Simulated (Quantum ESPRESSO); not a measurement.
# KMnF3: orders under biaxial strain

Aim: follow moments and order energies of KMnF3 with biaxial strain.

Method: LDA with U = 4 eV on Mn d (ortho-atomic projectors); plane waves with GBRV 1.5 LDA potentials, no spin-orbit coupling, in Quantum ESPRESSO 7.5.

Most raw output is cut from this account.

### 1. Set-up

It takes space group Pm-3m (No. 221, cubic). Conventional cell: a = 4.189 Å, b = 4.189 Å, c = 4.189 Å, α = 90.00°, β = 90.00°, γ = 90.00°. K has 12 F at 2.96 Å nearest. Mn has 6 F at 2.09 Å nearest. Nearest to F lie 2 Mn at 2.09 Å and 4 K at 2.96 Å. Farther neighbours and most contacts between anions are not listed.

Coordinates:

```cif
data_structure
_symmetry_space_group_name_H-M 'Pm-3m'
_symmetry_Int_Tables_number 221
_cell_length_a 4.1893
_cell_length_b 4.1893
_cell_length_c 4.1893
_cell_angle_alpha 90.000
_cell_angle_beta 90.000
_cell_angle_gamma 90.000
_cell_volume 73.52
loop_
_atom_site_label
_atom_site_type_symbol
_atom_site_symmetry_multiplicity
_atom_site_Wyckoff_symbol
_atom_site_fract_x
_atom_site_fract_y
_atom_site_fract_z
_atom_site_occupancy
K1 K 1 b 0.50000 0.50000 0.50000 1
Mn1 Mn 1 a 0.00000 0.00000 0.00000 1
F1 F 3 d 0.50000 0.00000 0.00000 1
```

The cell comes from the Crystallography Open Database.

### 2. Biaxial 0.94, ferro +

Lengths in the Cartesian xy plane scale by the factor; z is kept. Atoms keep their fractional places. Seeded atoms are those given a starting moment.

File pw.in:

```
&CONTROL
  calculation = 'scf'
  prefix = 'pwscf'
  outdir = './tmp'
  pseudo_dir = './pseudo'
  disk_io = 'nowf'
  tprnfor = .true.
  tstress = .true.
/
&SYSTEM
  ibrav = 0
  celldm(1) = 8
  nat = 5
  ntyp = 3
  ecutwfc = 40
  ecutrho = 280
  nbnd = 34
  occupations = 'smearing'
  smearing = 'fd'
  degauss = 0.00734986
  nspin = 2
  starting_magnetization(1) = 0
  starting_magnetization(2) = 0.3
  starting_magnetization(3) = 0
/
&ELECTRONS
  conv_thr = 1d-08
  electron_maxstep = 150
  mixing_beta = 0.3
/
ATOMIC_SPECIES
K      39.0983 k_lda_v1.4.uspp.F.UPF
Mn     54.9380 mn_lda_v1.5.uspp.F.UPF
F      18.9984 f_lda_v1.4.uspp.F.UPF
CELL_PARAMETERS alat
   0.9302039843326    0.0000000000000    0.0000000000000
   0.0000000000000    0.9302039843326    0.0000000000000
   0.0000000000000    0.0000000000000    0.9895787067368
ATOMIC_POSITIONS crystal
K       0.5000000000    0.5000000000    0.5000000000
Mn      0.0000000000    0.0000000000    0.0000000000
F       0.5000000000    0.0000000000    0.0000000000
F       0.0000000000    0.5000000000    0.0000000000
F       0.0000000000    0.0000000000    0.5000000000
K_POINTS automatic
6 6 6 0 0 0
HUBBARD {ortho-atomic}
U Mn-3d 4.0000
```

Launch:

```bash
> OMP_NUM_THREADS=1 mpirun -n 2 pw.x -nk 2 -in pw.in > pw.out
```

Elapsed: 56 s, on 2 MPI ranks of Arm Neoverse V1, shared host; peak memory 0.27 GiB.

Spin moment in the atom's sphere by atom:

```
atom  spin moment in the atom's sphere (μB)
  K1                                   0.00
 Mn2                                   4.05
  F3                                   0.08
  F4                                   0.08
  F5                                   0.07
```

Numbers from this step:

```
smearing term TS       : 4.74e-6 eV
pressure               : 6.962 GPa
magnetization          : 5 μB
absolute magnetization : 5.003 μB
final state            : ferromagnetic
```

### 3. Biaxial 0.94, antiferro q=(0,1/2,1/2) +-

The wavevector q is in fractions of the reciprocal vectors of the crystal's primitive cell, as the cells of these inputs are built from it; moments change sign between cells as cos(2π q·R).

File pw.in:

```
&CONTROL
  calculation = 'scf'
  prefix = 'pwscf'
  outdir = './tmp'
  pseudo_dir = './pseudo'
  disk_io = 'nowf'
  tprnfor = .true.
  tstress = .true.
/
&SYSTEM
  ibrav = 0
  celldm(1) = 8
  nat = 10
  ntyp = 4
  ecutwfc = 40
  ecutrho = 280
  nbnd = 59
  occupations = 'smearing'
  smearing = 'fd'
  degauss = 0.00734986
  nspin = 2
  starting_magnetization(1) = 0
  starting_magnetization(2) = 0.3
  starting_magnetization(3) = -0.3
  starting_magnetization(4) = 0
/
&ELECTRONS
  conv_thr = 2d-08
  electron_maxstep = 150
  mixing_beta = 0.3
/
ATOMIC_SPECIES
K      39.0983 k_lda_v1.4.uspp.F.UPF
Mn1    54.9380 mn_lda_v1.5.uspp.F.UPF
Mn2    54.9380 mn_lda_v1.5.uspp.F.UPF
F      18.9984 f_lda_v1.4.uspp.F.UPF
CELL_PARAMETERS alat
   0.9302039843326    0.0000000000000    0.0000000000000
   0.0000000000000    1.8604079686653    0.0000000000000
   0.0000000000000    0.9302039843326    0.9895787067368
ATOMIC_POSITIONS crystal
K       0.5000000000    0.0000000000    0.5000000000
K       0.5000000000    0.5000000000    0.5000000000
Mn1     0.0000000000    0.0000000000    0.0000000000
Mn2     0.0000000000    0.5000000000    0.0000000000
F       0.5000000000    0.0000000000    0.0000000000
F       0.5000000000    0.5000000000    0.0000000000
F       0.0000000000    0.2500000000    0.0000000000
F       0.0000000000    0.7500000000    0.0000000000
F       0.0000000000    0.7500000000    0.5000000000
F       0.0000000000    0.2500000000    0.5000000000
K_POINTS automatic
6 3 6 0 0 0
HUBBARD {ortho-atomic}
U Mn1-3d 4.0000
U Mn2-3d 4.0000
```

Elapsed: 4.4 min, on 2 MPI ranks; peak memory 0.7 GiB; 8.8 min of CPU time.

Spin moment in the atom's sphere by atom:

```
atom  spin moment in the atom's sphere (μB)
  K1                                   0.00
  K2                                   0.00
 Mn3                                   4.03
 Mn4                                  -4.03
  F5                                   0.07
  F6                                  -0.07
  F7                                   0.00
  F8                                   0.00
  F9                                   0.00
 F10                                   0.00
```

This step gave:

* smearing term TS: 4.76e-7 eV
* pressure: 6.431 GPa
* magnetization: 0 μB
* absolute magnetization: 9.664 μB
* final state: antiferromagnetic

### 4. Biaxial 0.94, no spin polarisation

File pw.in:

```
&CONTROL
  calculation = 'scf'
  prefix = 'pwscf'
  outdir = './tmp'
  pseudo_dir = './pseudo'
  disk_io = 'nowf'
  tprnfor = .true.
  tstress = .true.
/
&SYSTEM
  ibrav = 0
  celldm(1) = 8
  nat = 5
  ntyp = 3
  ecutwfc = 40
  ecutrho = 280
  nbnd = 32
  occupations = 'smearing'
  smearing = 'fd'
  degauss = 0.00734986
/
&ELECTRONS
  conv_thr = 1d-08
  electron_maxstep = 150
  mixing_beta = 0.3
/
ATOMIC_SPECIES
K      39.0983 k_lda_v1.4.uspp.F.UPF
Mn     54.9380 mn_lda_v1.5.uspp.F.UPF
F      18.9984 f_lda_v1.4.uspp.F.UPF
CELL_PARAMETERS alat
   0.9302039843326    0.0000000000000    0.0000000000000
   0.0000000000000    0.9302039843326    0.0000000000000
   0.0000000000000    0.0000000000000    0.9895787067368
ATOMIC_POSITIONS crystal
K       0.5000000000    0.5000000000    0.5000000000
Mn      0.0000000000    0.0000000000    0.0000000000
F       0.5000000000    0.0000000000    0.0000000000
F       0.0000000000    0.5000000000    0.0000000000
F       0.0000000000    0.0000000000    0.5000000000
K_POINTS automatic
6 6 6 0 0 0
HUBBARD {ortho-atomic}
U Mn-3d 4.0000
```

Elapsed: 29 s, on 2 MPI ranks; peak memory 0.2 GiB; 57 s of CPU time.

Numbers from this step:

* smearing term TS: 0.07505 eV
* pressure: -8.269 GPa
* final state: non-magnetic (no spin polarisation)

### 5. Biaxial 1.06, ferro +

Changes to pw.in since step 4:

```diff
@@ -16,3 +16,3 @@
   ecutrho = 280
-  nbnd = 32
+  nbnd = 34
   occupations = 'smearing'
@@ -20,2 +20,6 @@
   degauss = 0.00734986
+  nspin = 2
+  starting_magnetization(1) = 0
+  starting_magnetization(2) = 0.3
+  starting_magnetization(3) = 0
 /
@@ -31,4 +35,4 @@
 CELL_PARAMETERS alat
-   0.9302039843326    0.0000000000000    0.0000000000000
-   0.0000000000000    0.9302039843326    0.0000000000000
+   1.0489534291411    0.0000000000000    0.0000000000000
+   0.0000000000000    1.0489534291411    0.0000000000000
    0.0000000000000    0.0000000000000    0.9895787067368
```

It took 78 s on 2 MPI ranks; peak memory 0.42 GiB.

Numbers from this step:

- smearing term TS: 4.64e-7 eV
- pressure: -9.364 GPa
- magnetization: 5 μB
- absolute magnetization: 5.003 μB
- final state: ferromagnetic
- largest moment: 4.212 μB

### 6. All points

The runs not shown differ from these in the moved quantity alone.

States, by row:

```
biaxial        ferro +  antiferro q=(0,1/2,1/2) +-  no spin polarisation
   0.94  ferromagnetic           antiferromagnetic          non-magnetic
   0.96  ferromagnetic           antiferromagnetic          non-magnetic
   0.98  ferromagnetic           antiferromagnetic                     -
      1  ferromagnetic           antiferromagnetic          non-magnetic
   1.02  ferromagnetic           antiferromagnetic          non-magnetic
   1.04  ferromagnetic           antiferromagnetic          non-magnetic
   1.06  ferromagnetic           antiferromagnetic          non-magnetic
```

The largest site moment by biaxial:

```
biaxial (factor)  ferro + (μB)  antiferro q=(0,1/2,1/2) +- (μB)
          0.9400          4.05                             4.03
          0.9600          4.10                             4.08
          0.9800          4.15                             4.14
          1.0000          4.20                             4.19
          1.0200          4.21                             4.19
          1.0400          4.21                             4.20
          1.0600          4.21                             4.20
```

The energy less that of the parallel start by biaxial; values in meV a seeded atom:

```
biaxial (factor)  antiferro q=(0,1/2,1/2) +-  no spin polarisation
          0.9400                       -46.3                  3517
          0.9600                       -37.7                  3805
          0.9800                       -30.9                     -
          1.0000                       -25.3                  4397
          1.0200                       -20.8                  4560
          1.0400                       -17.1                  4713
          1.0600                       -14.1                  4848
```

The energy over the lowest by biaxial; values in meV an atom:

```
biaxial (factor)  ferro +  antiferro q=(0,1/2,1/2) +-  no spin polarisation
          0.9400     42.0                        32.8                   746
          0.9600     15.0                        7.46                   776
          0.9800     6.17                           0                     -
          1.0000     11.8                        6.70                   891
          1.0200     29.2                        25.1                   941
          1.0400     55.9                        52.4                   998
          1.0600     89.8                        87.0                  1059
```

### 7. Results

* moment, parallel start: 4.05 to 4.21 μB
* states met from these starts: antiferromagnetic and ferromagnetic

In words: The moment of the parallel start goes from 4.05 μB at 0.94 to 4.21 μB at 1.06. The net moment of the cell goes from 5 to 5 μB. The radius of the spheres follows the nearest distance, so part of the change of the site moments is the spheres'. The largest moment of the start antiferro q=(0,1/2,1/2) +- lies between 4.03 and 4.20 μB. Dashes mark runs that did not finish or were not started for lack of time. The start antiferro q=(0,1/2,1/2) +- lies under the parallel one at every finished point, by 14.1 to 46.3 meV a seeded atom. Energies are free energies at an electronic temperature of 1160 K, which lowers moments and differences where the moments are itinerant.

[Logs and program files are shortened in this print: banners, set-up blocks, solver, clock and traceback lines can be left out without a mark of their own.]

[Logs are printed without paths, hosts, clocks, repeated set-up lines and the standing remarks that a program may print on its own settings, such as how far it seeks lower states.]

[Hosts, paths, dates, database ids (printed as entryN), source tags and the programs' standing remarks are cut or masked in the printed files.]

[Where a cell is said to come from a database of computed structures, the database is the Materials Project.]
